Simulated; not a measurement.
# The energy per atom of KV3O8 (P2_1/m)

A reference phase for chemical potentials: KV3O8 (P2_1/m).

Main program and level: unnamed code; plane-wave PAW DFT, PBEsol; relaxation of a reference phase for chemical potentials; PAW set soft_1.

## Step 1: The structure

It takes space group P2_1/m (No. 11, monoclinic). Conventional cell: a = 4.998 Å, b = 8.393 Å, c = 7.672 Å, α = 90.00°, β = 98.14°, γ = 90.00°. Nearest to K lie 10 O at 2.73 to 3.37 Å. Nearest to V lie 5 O at 1.61 to 1.98 Å. Nearest to V lie 5 O at 1.61 to 1.92 Å. Nearest to O lie 3 V at 1.86 to 1.98 Å. O has 1 V at 1.61 Å and 1 K at 2.77 Å nearest. Nearest to O lie 4 V at 1.76 to 3.38 Å and 2 K at 3.02 to 3.37 Å. Farther neighbours and most contacts between anions are not listed.

## Step 2: Reference phase

Cell and atoms are relaxed together, until forces and stress fall under their thresholds.

Contents of pbesol/input.yaml:

```yaml
crystal:
  lattice:
    - [4.9984994, 0.0, 0.0]
    - [0.0, 8.3933669, 0.0]
    - [-1.085661, 0.0, 7.594813]
  atoms:
    - { symbol: K, position: [0.04016442, 0.25, 0.93730969] }
    - { symbol: K, position: [0.95983558, 0.75, 0.06269031] }
    - { symbol: V, position: [0.4465777, 0.55363789, 0.68859625] }
    - { symbol: V, position: [0.4465777, 0.94636211, 0.68859625] }
    - { symbol: V, position: [0.92833877, 0.75, 0.57626158] }
    - { symbol: V, position: [0.5534223, 0.44636211, 0.31140375] }
    - { symbol: V, position: [0.07166123, 0.25, 0.42373842] }
    - { symbol: V, position: [0.5534223, 0.05363789, 0.31140375] }
    - { symbol: O, position: [0.68343269, 0.58735798, 0.50584289] }
    - { symbol: O, position: [0.31656731, 0.08735798, 0.49415711] }
    - { symbol: O, position: [0.88187924, 0.25, 0.57675075] }
    - { symbol: O, position: [0.12139262, 0.5997862, 0.73555291] }
    - { symbol: O, position: [0.58150216, 0.43260611, 0.83863298] }
    - { symbol: O, position: [0.31656731, 0.41264202, 0.49415711] }
    - { symbol: O, position: [0.11812076, 0.75, 0.42324925] }
    - { symbol: O, position: [0.41849784, 0.56739389, 0.16136702] }
    - { symbol: O, position: [0.87860738, 0.4002138, 0.26444709] }
    - { symbol: O, position: [0.59429469, 0.75, 0.76210794] }
    - { symbol: O, position: [0.58150216, 0.06739389, 0.83863298] }
    - { symbol: O, position: [0.87860738, 0.0997862, 0.26444709] }
    - { symbol: O, position: [0.12139262, 0.9002138, 0.73555291] }
    - { symbol: O, position: [0.40570531, 0.25, 0.23789206] }
    - { symbol: O, position: [0.41849784, 0.93260611, 0.16136702] }
    - { symbol: O, position: [0.68343269, 0.91264202, 0.50584289] }
basis:
  ecutwfc: 420
  xc_grid: 2
hamiltonian:
  xc: pbesol
  pseudopotentials: { kind: paw, paw: { folder: soft_1 }, xc_functional: pbe }
kpoints:
  mp_grid: { grid: [6, 3, 4] }
scf:
  occupations: { method: fermi_dirac, width: 0.01 }
  max_iter: 150
output:
  forces: true
  stress: true
relax:
  f_tol: 0.01
  max_steps: 60
  cell: {}
checkpoint:
  write: "../pbesol.run"
  compress: false
  write_wavefunctions: false
  write_every: 100000
```

Launch:

```
$ dft run input.yaml --threads 4 --pin off --max-ram 7536MiB --backend cpu --events-out ev --progress --plain --runs-dir out
```

Numbers of over 12 decimals in the logs are rounded to 6 here.

The program printed:

```text
[... repeated set-up lines and file paths are left out, and long positions are rounded to six places ...]
Engine: dft, aarch64-unknown-linux-gnu
Pseudopotentials: kind: paw
Pseudopotential: K, paw, valence charge 9, recommended cutoff 420 eV (normal), soft_1/K.paw
Pseudopotential: V, paw, valence charge 13, recommended cutoff 420 eV (normal), soft_1/V.paw
Pseudopotential: O, paw, valence charge 6, recommended cutoff 420 eV (normal), soft_1/O.paw
Functional definition: PBEsol
  exchange = pbesol_x
  correlation = pbesol_c
Crystal: 24 atoms, lattice volume = 318.635 Å³
Basis set: ecut = 420 eV, 6229 PW (Γ), exchange–correlation on 72×120×108 points (8 copies of the dense FFT grid, shifted against one another)
Bands: 120, of which v1, the nominal top of the filled ones, is band 96 counted from 1 (95 counted from 0)
Symmetry: 4 space group operations
Space group: P21/m (ITA 11), of the structure as read, at distance tolerance 6.8e-5 Å
k-points: 28 of 72
Non-local potential: K, projectors of the file, l = 0: 3, l = 1: 2, l = 2: 2
Non-local potential: V, projectors of the file, l = 0: 3, l = 1: 2, l = 2: 3, l = 3: 1
Non-local potential: O, projectors of the file, l = 0: 2, l = 1: 2, l = 2: 1
PAW form: soft (Blöchl's): semilocal exchange-correlation on the pseudo side does not see the compensation charge
PAW frozen core: K, regenerated for the run's functional, and the local potential with it (the file was generated under x = pbe(κ = 0.804, μ = 0.219515), c = pbe(β = 0.066725))
PAW frozen core: V, regenerated for the run's functional, and the local potential with it (the file was generated under x = pbe(κ = 0.804, μ = 0.219515), c = pbe(β = 0.066725))
PAW frozen core: O, regenerated for the run's functional, and the local potential with it (the file was generated under x = pbe(κ = 0.804, μ = 0.219515), c = pbe(β = 0.066725))
PAW one-centre angular grid: K, 110 points (default); XC on 64 Gauss nodes
PAW one-centre angular grid: V, 590 points (default); XC on 64 Gauss nodes
PAW one-centre angular grid: O, 110 points (default); XC on 64 Gauss nodes
Initial density: superposition of atomic densities (chi_scale 0.1, normalization cell, long waves kept (reshape's long-wave potential 0.16 eV rms))
Initial wavefunctions: pseudopotential atomic-orbital guess
Functional: x = pbesol(κ = 0.804, μ = 0.123457), c = pbesol(β = 0.046)
SCF iter   1: F=—  HF=-29337.848545 eV  |F-HF|=—  |Δ(HF+E_count)|=         —  Δρ=8.25e-2  dr2=2.70e1  ethr=3.10e-3  ⟨swp⟩=5.0  Hψ=10611  notcnv=0  defer=131
preconditioner: auto → Resta (q_TF=auto, 2.507 Å⁻¹)  ε∞=7.0  [insulator: Δε(μ)=1.483 eV  Ē_g=10.033 eV  σ=0.010 eV  W_gap=1.00  n_scr=78 (ndim 8)  ℏωp=24.6 eV  f_vac=0.033  D(μ)=0.00/eV (n_scr^D=0)  ε∞_Penn≈7.0]
SCF iter   2: F=—  HF=-29337.048123 eV  |F-HF|=—  |Δ(HF+E_count)|=   8.00e-1  Δρ=8.36e-2  dr2=2.42e1  ethr=3.10e-3  ⟨swp⟩=2.9  Hψ=6111  notcnv=0  defer=501
SCF iter   3: F=—  HF=-29334.099636 eV  |F-HF|=—  |Δ(HF+E_count)|=    2.95e0  Δρ=2.95e-2  dr2=3.20e0  ethr=3.10e-3  ⟨swp⟩=3.1  Hψ=5615  notcnv=0  defer=500
SCF iter   4: F=—  HF=-29333.500248 eV  |F-HF|=—  |Δ(HF+E_count)|=   5.99e-1  Δρ=1.48e-2  dr2=8.95e-1  ethr=1.67e-3  ⟨swp⟩=2.0  Hψ=5286  notcnv=0  defer=508
SCF iter   5: F=—  HF=-29333.387108 eV  |F-HF|=—  |Δ(HF+E_count)|=   1.13e-1  Δρ=6.61e-3  dr2=1.67e-1  ethr=4.66e-4  ⟨swp⟩=3.0  Hψ=5619  notcnv=0  defer=510
SCF iter   6: F=—  HF=-29333.408053 eV  |F-HF|=—  |Δ(HF+E_count)|=   2.09e-2  Δρ=6.93e-3  dr2=2.15e-1  ethr=8.71e-5  ⟨swp⟩=3.9  Hψ=4551  notcnv=0  defer=510
SCF iter   7: F=—  HF=-29333.397132 eV  |F-HF|=—  |Δ(HF+E_count)|=   1.09e-2  Δρ=2.93e-3  dr2=3.09e-2  ethr=8.71e-5  ⟨swp⟩=3.1  Hψ=4384  notcnv=0  defer=506
SCF iter   8: F=—  HF=-29333.397583 eV  |F-HF|=—  |Δ(HF+E_count)|=   4.51e-4  Δρ=9.74e-4  dr2=3.30e-3  ethr=1.61e-5  ⟨swp⟩=2.2  Hψ=4219  notcnv=0  defer=502
SCF iter   9: F=—  HF=-29333.399027 eV  |F-HF|=—  |Δ(HF+E_count)|=   1.44e-3  Δρ=8.28e-4  dr2=2.40e-3  ethr=1.72e-6  ⟨swp⟩=2.0  Hψ=5045  notcnv=0  defer=502
SCF iter  10: F=—  HF=-29333.398894 eV  |F-HF|=—  |Δ(HF+E_count)|=   1.33e-4  Δρ=2.21e-4  dr2=1.94e-4  ethr=1.25e-6  ⟨swp⟩=2.3  Hψ=4442  notcnv=0  defer=502
SCF iter  11: F=—  HF=-29333.398928 eV  |F-HF|=—  |Δ(HF+E_count)|=   3.37e-5  Δρ=9.76e-5  dr2=4.77e-5  ethr=1.01e-7  ⟨swp⟩=2.0  Hψ=4074  notcnv=0  defer=502
SCF iter  12: F=—  HF=-29333.399077 eV  |F-HF|=—  |Δ(HF+E_count)|=   1.50e-4  Δρ=6.73e-5  dr2=1.76e-5  ethr=2.49e-8  ⟨swp⟩=2.0  Hψ=4607  notcnv=0  defer=502
SCF iter  13: F=—  HF=-29333.399083 eV  |F-HF|=—  |Δ(HF+E_count)|=   5.62e-6  Δρ=1.80e-5  dr2=1.98e-6  ethr=9.19e-9  ⟨swp⟩=2.0  Hψ=4482  notcnv=0  defer=502
SCF iter  14: F=—  HF=-29333.399085 eV  |F-HF|=—  |Δ(HF+E_count)|=   1.40e-6  Δρ=2.11e-5  dr2=1.62e-6  ethr=1.03e-9  ⟨swp⟩=2.0  Hψ=4370  notcnv=0  defer=502
SCF iter  15: F=—  HF=-29333.399085 eV  |F-HF|=—  |Δ(HF+E_count)|=   4.30e-9  Δρ=1.33e-5  dr2=7.30e-7  ethr=8.42e-10  ⟨swp⟩=2.0  Hψ=4193  notcnv=0  defer=502
SCF iter  16: F=-29333.399085 eV  HF=-29333.399085 eV  |F-HF|=7.35e-9  |Δ(HF+E_count)|=   4.01e-9  Δρ=4.08e-6  dr2=6.78e-8  ethr=5.21e-11  ⟨swp⟩=2.9  Hψ=10340  notcnv=0
SCF 1 converged in 16 iterations: F = -29333.399085 eV  dr2 = 6.78e-8
  greatest PAW one-centre occupation: 1.000 electrons in one spin orbital (limit 2), on the V atom at site 6 (counted from 0), in its partial waves of l = 0
relax step   1: F+E_penalty+E_count = -29333.39908451 eV  Δ(F+E_penalty+E_count) = +0.000e0 eV  max|allowed force component| = 5.460e-1 eV/Å  Δτ_max = 0.0000 Å  P = -2.334 GPa  Ω = 318.635 Å³  (16 SCF iters, dr2 threshold 1.00e-7 eV, accepted)
[... the SCF cycles and remarks between the steps are left out from here to the last step ...]
relax step   2: F+E_penalty+E_count = -29333.44088844 eV  Δ(F+E_penalty+E_count) = -4.180e-2 eV  max|allowed force component| = 2.521e-1 eV/Å  Δτ_max = 0.0378 Å  P = -0.959 GPa  Ω = 320.915 Å³  energy of the carried Pulay correction = -6.634e-3 eV  (9 SCF iters, dr2 threshold 2.40e-6 eV, accepted)
relax step   3: F+E_penalty+E_count = -29333.45618798 eV  Δ(F+E_penalty+E_count) = -1.530e-2 eV  max|allowed force component| = 3.476e-2 eV/Å  Δτ_max = 0.0245 Å  P = +0.205 GPa  Ω = 319.534 Å³  energy of the carried Pulay correction = -2.622e-3 eV  (8 SCF iters, dr2 threshold 2.40e-6 eV, accepted)
relax step   4: F+E_penalty+E_count = -29333.45440241 eV  Δ(F+E_penalty+E_count) = +1.786e-3 eV  max|allowed force component| = 2.962e-2 eV/Å  Δτ_max = 0.0133 Å  P = +0.087 GPa  Ω = 320.766 Å³  energy of the carried Pulay correction = -6.204e-3 eV  (9 SCF iters, dr2 threshold 1.51e-7 eV, accepted)
relax step   5: F+E_penalty+E_count = -29333.45196837 eV  Δ(F+E_penalty+E_count) = +2.434e-3 eV  max|allowed force component| = 1.997e-2 eV/Å  Δτ_max = 0.0316 Å  P = -0.062 GPa  Ω = 322.379 Å³  energy of the carried Pulay correction = -1.087e-2 eV  (10 SCF iters, dr2 threshold 5.48e-8 eV, accepted)
relax step   6: F+E_penalty+E_count = -29333.45124749 eV  Δ(F+E_penalty+E_count) = +7.209e-4 eV  max|allowed force component| = 1.138e-2 eV/Å  Δτ_max = 0.0169 Å  P = -0.034 GPa  Ω = 322.826 Å³  energy of the carried Pulay correction = -1.216e-2 eV  (10 SCF iters, dr2 threshold 5.54e-8 eV, accepted)
relax step   7: F+E_penalty+E_count = -29333.45112162 eV  Δ(F+E_penalty+E_count) = +1.259e-4 eV  max|allowed force component| = 1.029e-2 eV/Å  Δτ_max = 0.0039 Å  P = -0.006 GPa  Ω = 322.897 Å³  energy of the carried Pulay correction = -1.236e-2 eV  (9 SCF iters, dr2 threshold 1.66e-8 eV, accepted)
relax step   8: F+E_penalty+E_count = -29333.45139309 eV  Δ(F+E_penalty+E_count) = -2.715e-4 eV  max|allowed force component| = 2.236e-3 eV/Å  Δτ_max = 0.0014 Å  P = +0.004 GPa  Ω = 322.815 Å³  energy of the carried Pulay correction = -1.213e-2 eV  (8 SCF iters, dr2 threshold 6.61e-9 eV, accepted)
relax step   9: F+E_penalty+E_count = -29333.46585799 eV  Δ(F+E_penalty+E_count) = -1.446e-2 eV  max|allowed force component| = 2.143e-3 eV/Å  Δτ_max = 0.0000 Å  P = +0.080 GPa  Ω = 322.815 Å³  stress off target by 1.41e-1 GPa  SCF on the basis re-selected at this cell (its energy is not comparable with the rows above)  (10 SCF iters)
relax step  10: F+E_penalty+E_count = -29333.46183545 eV  Δ(F+E_penalty+E_count) = +4.023e-3 eV  max|allowed force component| = 2.257e-2 eV/Å  Δτ_max = 0.0193 Å  P = +0.051 GPa  Ω = 324.516 Å³  energy of the carried Pulay correction = -5.015e-3 eV  (10 SCF iters, dr2 threshold 4.97e-8 eV, accepted)
relax step  11: F+E_penalty+E_count = -29333.46018259 eV  Δ(F+E_penalty+E_count) = +1.653e-3 eV  max|allowed force component| = 3.096e-2 eV/Å  Δτ_max = 0.0073 Å  P = -0.070 GPa  Ω = 325.078 Å³  energy of the carried Pulay correction = -6.701e-3 eV  (10 SCF iters, dr2 threshold 3.18e-8 eV, accepted)
relax step  12: F+E_penalty+E_count = -29333.46062246 eV  Δ(F+E_penalty+E_count) = -4.399e-4 eV  max|allowed force component| = 2.569e-3 eV/Å  Δτ_max = 0.0022 Å  P = +0.001 GPa  Ω = 324.968 Å³  energy of the carried Pulay correction = -6.368e-3 eV  (7 SCF iters, dr2 threshold 5.99e-8 eV, accepted)
iter 1 solved again at ethr=1.39e-7 eV; its pass at ethr=3.10e-3 eV (dr2=2.66e-4 eV) is discarded
SCF iter   1: F=—  HF=-29333.464557 eV  |F-HF|=—  |Δ(HF+E_count)|=         —  Δρ=2.17e-4  dr2=4.95e-6  ethr=1.39e-7  ⟨swp⟩=4.0  Hψ=20391  notcnv=0
SCF iter   2: F=—  HF=-29333.466752 eV  |F-HF|=—  |Δ(HF+E_count)|=   2.20e-3  Δρ=1.11e-4  dr2=2.39e-6  ethr=2.58e-9  ⟨swp⟩=2.0  Hψ=5376  notcnv=0
SCF iter   3: F=—  HF=-29333.467351 eV  |F-HF|=—  |Δ(HF+E_count)|=   5.99e-4  Δρ=5.12e-5  dr2=3.64e-6  ethr=1.25e-9  ⟨swp⟩=2.0  Hψ=4966  notcnv=0
SCF iter   4: F=—  HF=-29333.467446 eV  |F-HF|=—  |Δ(HF+E_count)|=   9.50e-5  Δρ=7.81e-6  dr2=2.36e-8  ethr=1.25e-9  ⟨swp⟩=2.0  Hψ=4365  notcnv=0
SCF iter   5: F=—  HF=-29333.467450 eV  |F-HF|=—  |Δ(HF+E_count)|=   3.07e-6  Δρ=1.14e-6  dr2=6.37e-9  ethr=1.23e-11  ⟨swp⟩=2.0  Hψ=5145  notcnv=0
SCF iter   6: F=—  HF=-29333.467450 eV  |F-HF|=—  |Δ(HF+E_count)|=   1.83e-9  Δρ=9.22e-7  dr2=3.97e-9  ethr=3.32e-12  ⟨swp⟩=2.0  Hψ=4688  notcnv=0
SCF iter   7: F=—  HF=-29333.467450 eV  |F-HF|=—  |Δ(HF+E_count)|=   2.02e-9  Δρ=5.90e-7  dr2=1.56e-9  ethr=2.07e-12  ⟨swp⟩=2.1  Hψ=4424  notcnv=0
SCF iter   8: F=-29333.467450 eV  HF=-29333.467450 eV  |F-HF|=1.56e-10  |Δ(HF+E_count)|=  6.55e-11  Δρ=1.91e-7  dr2=1.43e-10  ethr=1.00e-12  ⟨swp⟩=3.0  Hψ=10912  notcnv=0
SCF 13 converged in 8 iterations: F = -29333.467450 eV  dr2 = 1.43e-10
relax step  13: F+E_penalty+E_count = -29333.46744952 eV  Δ(F+E_penalty+E_count) = -6.827e-3 eV  max|allowed force component| = 2.474e-3 eV/Å  Δτ_max = 0.0000 Å  P = +0.016 GPa  Ω = 324.968 Å³  stress off target by 3.84e-2 GPa  SCF on the basis re-selected at this cell (its energy is not comparable with the rows above)  (8 SCF iters)
basis re-selected at this cell: Δ(F+E_penalty+E_count) = -6.827e-3 eV, ΔP = +0.015 GPa vs the last step (what re-selecting the basis moved, of the pressure what is left beyond the Pulay correction that the steps carried, after the strain that the cell walked [...]
SCF converged after 8 iterations
Free energy (F): -29333.467450 eV
Harris-Foulkes:  -29333.467450 eV  (|F-HF|=1.56e-10)
Internal energy: -29333.467450 eV  (E = F + TS)
E sigma→0 (E₀):  -29333.467450 eV
Fermi energy:    5.399145 eV
--- Per-component energies (eV) ---
  E_band       = -2257.926722
  E_kinetic    = 4950.462563
  E_local      = -21131.284549  (includes V_loc(G=0)·N_el)
  E_nonlocal   = 1344.408934
  E_hartree    = 8608.029835
  E_xc         = -2076.997611
  E_vxc        = -2640.356359  (∫ρ·V_xc dr)
  E_paw        = -10610.962183  (= ΣΔE_a)
  E_vpaw       = -1997.234915  (= ΣTr[D̂ρ^β])
  E_aug_tail   = 0.017999  (compensation charges beyond the density's cutoff)
  E_ewald      = -10418.820890
  E_core_change = 1.678453  (= ΣΔE_core)
  E_smearing   = -0.000000  (= −TS)
  E_closure    = -0.000000  (closes the sum)
  Σ components = -29333.467450   (vs F -29333.467450, Δ=0.00e0)
--- Forces (eV/Å), atoms counted from 1 ---
  atom   1  K      0.00086159     0.00000000     0.00136911
  atom   2  K     -0.00086159    -0.00000000    -0.00136911
  atom   3  V     -0.00115533     0.00007568    -0.00065274
  atom   4  V     -0.00115533    -0.00007568    -0.00065274
  atom   5  V     -0.00105860     0.00000000     0.00247432
  atom   6  V      0.00115533    -0.00007568     0.00065274
  atom   7  V      0.00105860     0.00000000    -0.00247432
  atom   8  V      0.00115533     0.00007568     0.00065274
  atom   9  O     -0.00056562     0.00118800    -0.00067413
  atom  10  O      0.00056562     0.00118800     0.00067413
  atom  11  O     -0.00116773     0.00000000     0.00018885
  atom  12  O      0.00072349    -0.00033018    -0.00026147
  atom  13  O     -0.00023987     0.00029393    -0.00016034
  atom  14  O      0.00056562    -0.00118800     0.00067413
  atom  15  O      0.00116773    -0.00000000    -0.00018885
  atom  16  O      0.00023987    -0.00029393     0.00016034
  atom  17  O     -0.00072349     0.00033018     0.00026147
  atom  18  O      0.00110303     0.00000000     0.00021370
  atom  19  O     -0.00023987    -0.00029393    -0.00016034
  atom  20  O     -0.00072349    -0.00033018     0.00026147
  atom  21  O      0.00072349     0.00033018    -0.00026147
  atom  22  O     -0.00110303    -0.00000000    -0.00021370
  atom  23  O      0.00023987     0.00029393     0.00016034
  atom  24  O     -0.00056562    -0.00118800    -0.00067413
  max |Σ_I F_I| component: 5.42e-19 eV/Å
--- Stress (GPa, compression-positive) ---
        0.006078      -0.000000      -0.026232
       -0.000000       0.023303       0.000000
       -0.026232       0.000000       0.017146
  P = ⅓ Tr σ = 0.0155 GPa (0.155 kbar)
--- Relaxed structure (11 steps of the walk, 11 accepted, 2 SCFs on fresh bases) ---
  F+E_penalty+E_count = -29333.46744952 eV   max|allowed force component| = 2.474e-3 eV/Å   (the final SCF, on the basis selected at the relaxed cell)
  cell:  # Å, volume = 324.9679 Å³
    - [5.001988, 0.0, -0.071255]
    - [0.0, 8.488093, 0.0]
    - [-1.194685, 0.0, 7.671005]
  atoms:
    - { symbol: K, position: [0.023795, 0.250000, 0.947844] }
    - { symbol: K, position: [0.976205, 0.750000, 0.052156] }
    - { symbol: V, position: [0.452057, 0.556385, 0.685030] }
    - { symbol: V, position: [0.452057, 0.943615, 0.685030] }
    - { symbol: V, position: [0.925707, 0.750000, 0.567716] }
    - { symbol: V, position: [0.547943, 0.443615, 0.314970] }
    - { symbol: V, position: [0.074293, 0.250000, 0.432284] }
    - { symbol: V, position: [0.547943, 0.056385, 0.314970] }
    - { symbol: O, position: [0.679338, 0.588403, 0.503746] }
    - { symbol: O, position: [0.320662, 0.088403, 0.496254] }
    - { symbol: O, position: [0.903132, 0.250000, 0.587591] }
    - { symbol: O, position: [0.129329, 0.603665, 0.725752] }
    - { symbol: O, position: [0.590393, 0.440734, 0.836343] }
    - { symbol: O, position: [0.320662, 0.411597, 0.496254] }
    - { symbol: O, position: [0.096868, 0.750000, 0.412409] }
    - { symbol: O, position: [0.409607, 0.559266, 0.163657] }
    - { symbol: O, position: [0.870671, 0.396335, 0.274248] }
    - { symbol: O, position: [0.599979, 0.750000, 0.756660] }
    - { symbol: O, position: [0.590393, 0.059266, 0.836343] }
    - { symbol: O, position: [0.870671, 0.103665, 0.274248] }
    - { symbol: O, position: [0.129329, 0.896335, 0.725752] }
    - { symbol: O, position: [0.400021, 0.250000, 0.243340] }
    - { symbol: O, position: [0.409607, 0.940734, 0.163657] }
    - { symbol: O, position: [0.679338, 0.911597, 0.503746] }
```

The job ended after 4.4 min (4 threads of Arm Neoverse V2, shared host; peak memory 1.6 GiB; 17 min of CPU time).

Step by step:

| step | energy less that of the first step (eV) | largest force component (eV/Å) | pressure (GPa) | volume (Å³) |
| --- | --- | --- | --- | --- |
| 1 | 0.0000 | 0.5460 | -2.33 | 318.63 |
| 2 | -0.0418 | 0.2521 | -0.96 | 320.91 |
| 3 | -0.0571 | 0.0348 | 0.20 | 319.53 |
| 4 | -0.0553 | 0.0296 | 0.09 | 320.77 |
| 5 | -0.0529 | 0.0200 | -0.06 | 322.38 |
| 6 | -0.0522 | 0.0114 | -0.03 | 322.83 |
| 7 | -0.0520 | 0.0103 | -0.01 | 322.90 |
| 8 | -0.0523 | 0.0022 | 0.00 | 322.81 |
| 9 | -0.0668 | 0.0021 | 0.08 | 322.81 |
| 10 | -0.0627 | 0.0226 | 0.05 | 324.52 |
| 11 | -0.0611 | 0.0310 | -0.07 | 325.08 |
| 12 | -0.0615 | 0.0026 | 0.00 | 324.97 |
| 13* | -0.0684 | 0.0025 | 0.02 | 324.97 |

Relaxation steps marked * repeat the geometry before them on a plane-wave basis chosen anew for their cell, so energy and pressure can jump there. The log counts 2 steps on a newly chosen plane-wave basis, not all of them marked here; energy and pressure can jump at such steps.

The run keeps the 4 symmetry operations that it works with, so distortions that break them were not tested.

| cell as run | before | after | change |
| --- | --- | --- | --- |
| a (Å) | 4.998 | 5.002 | +0.1 % |
| b (Å) | 8.393 | 8.488 | +1.1 % |
| c (Å) | 7.672 | 7.763 | +1.2 % |
| β (°) | 98.14 | 99.67 | +1.6 % |
| volume (Å³/atom) | 13.28 | 13.54 | +2.0 % |

The atoms that moved most (Å, as changes of fractional coordinates times the final cell):

| atom | dx | dy | dz | length |
| --- | --- | --- | --- | --- |
| K1 | -0.094 | 0.000 | 0.082 | 0.125 |
| K2 | 0.094 | 0.000 | -0.082 | 0.125 |
| O11 | 0.093 | 0.000 | 0.082 | 0.124 |
| O15 | -0.093 | 0.000 | -0.082 | 0.124 |
| O21 | 0.051 | -0.033 | -0.076 | 0.097 |
| O12 | 0.051 | 0.033 | -0.076 | 0.097 |
| O20 | -0.051 | 0.033 | 0.076 | 0.097 |
| O17 | -0.051 | -0.033 | 0.076 | 0.097 |

The relaxed structure:

```
K V O
1.0
     5.00199    0.00000   -0.07125
     0.00000    8.48809    0.00000
    -1.19468    0.00000    7.67101
K V O
2 6 16
Direct
  0.02379 0.25000 0.94784
  0.97621 0.75000 0.05216
  0.45206 0.55639 0.68503
  0.45206 0.94361 0.68503
  0.92571 0.75000 0.56772
  0.54794 0.44361 0.31497
  0.07429 0.25000 0.43228
  0.54794 0.05639 0.31497
  0.67934 0.58840 0.50375
  0.32066 0.08840 0.49625
  0.90313 0.25000 0.58759
  0.12933 0.60367 0.72575
  0.59039 0.44073 0.83634
  0.32066 0.41160 0.49625
  0.09687 0.75000 0.41241
  0.40961 0.55927 0.16366
  0.87067 0.39633 0.27425
  0.59998 0.75000 0.75666
  0.59039 0.05927 0.83634
  0.87067 0.10367 0.27425
  0.12933 0.89633 0.72575
  0.40002 0.25000 0.24334
  0.40961 0.94073 0.16366
  0.67934 0.91160 0.50375
```

This step gave:

| Quantity | Value |
| --- | --- |
| energy per atom on the program's zero | -1222.2278 eV |

The relaxation ends with a largest force component of 0.0025 eV/Å and a pressure of 0.02 GPa.

## Step 3: Summary of results

```json
{
 "formation energy from K (bcc), V (bcc) and O (O2 molecule)": "-2.374 eV/atom",
 "volume per atom, start and end": "13.28 and 13.54 Å³",
 "cell vectors at the end, lengths": "5.002, 8.488, 7.763 Å"
}
```

**Reading.** The cell grew by 2.0 % in volume. First to last step the energy falls by 0.068 eV, across changes of basis; the largest move, 0.13 Å, is that of K1 and 3 other atoms alike. The energy per atom is on the program's own zero and has a meaning only in differences between runs alike.

[Logs are printed without paths, hosts, clocks, repeated set-up lines and the standing remarks that a program may print on its own settings, such as how far it seeks lower states.]

[Elemental Th, Pa, Ac and Ra were run at their measured lattice, without relaxation.]

[Hosts, paths, dates, database ids (printed as entryN), source tags and the programs' standing remarks are cut or masked in the printed files.]
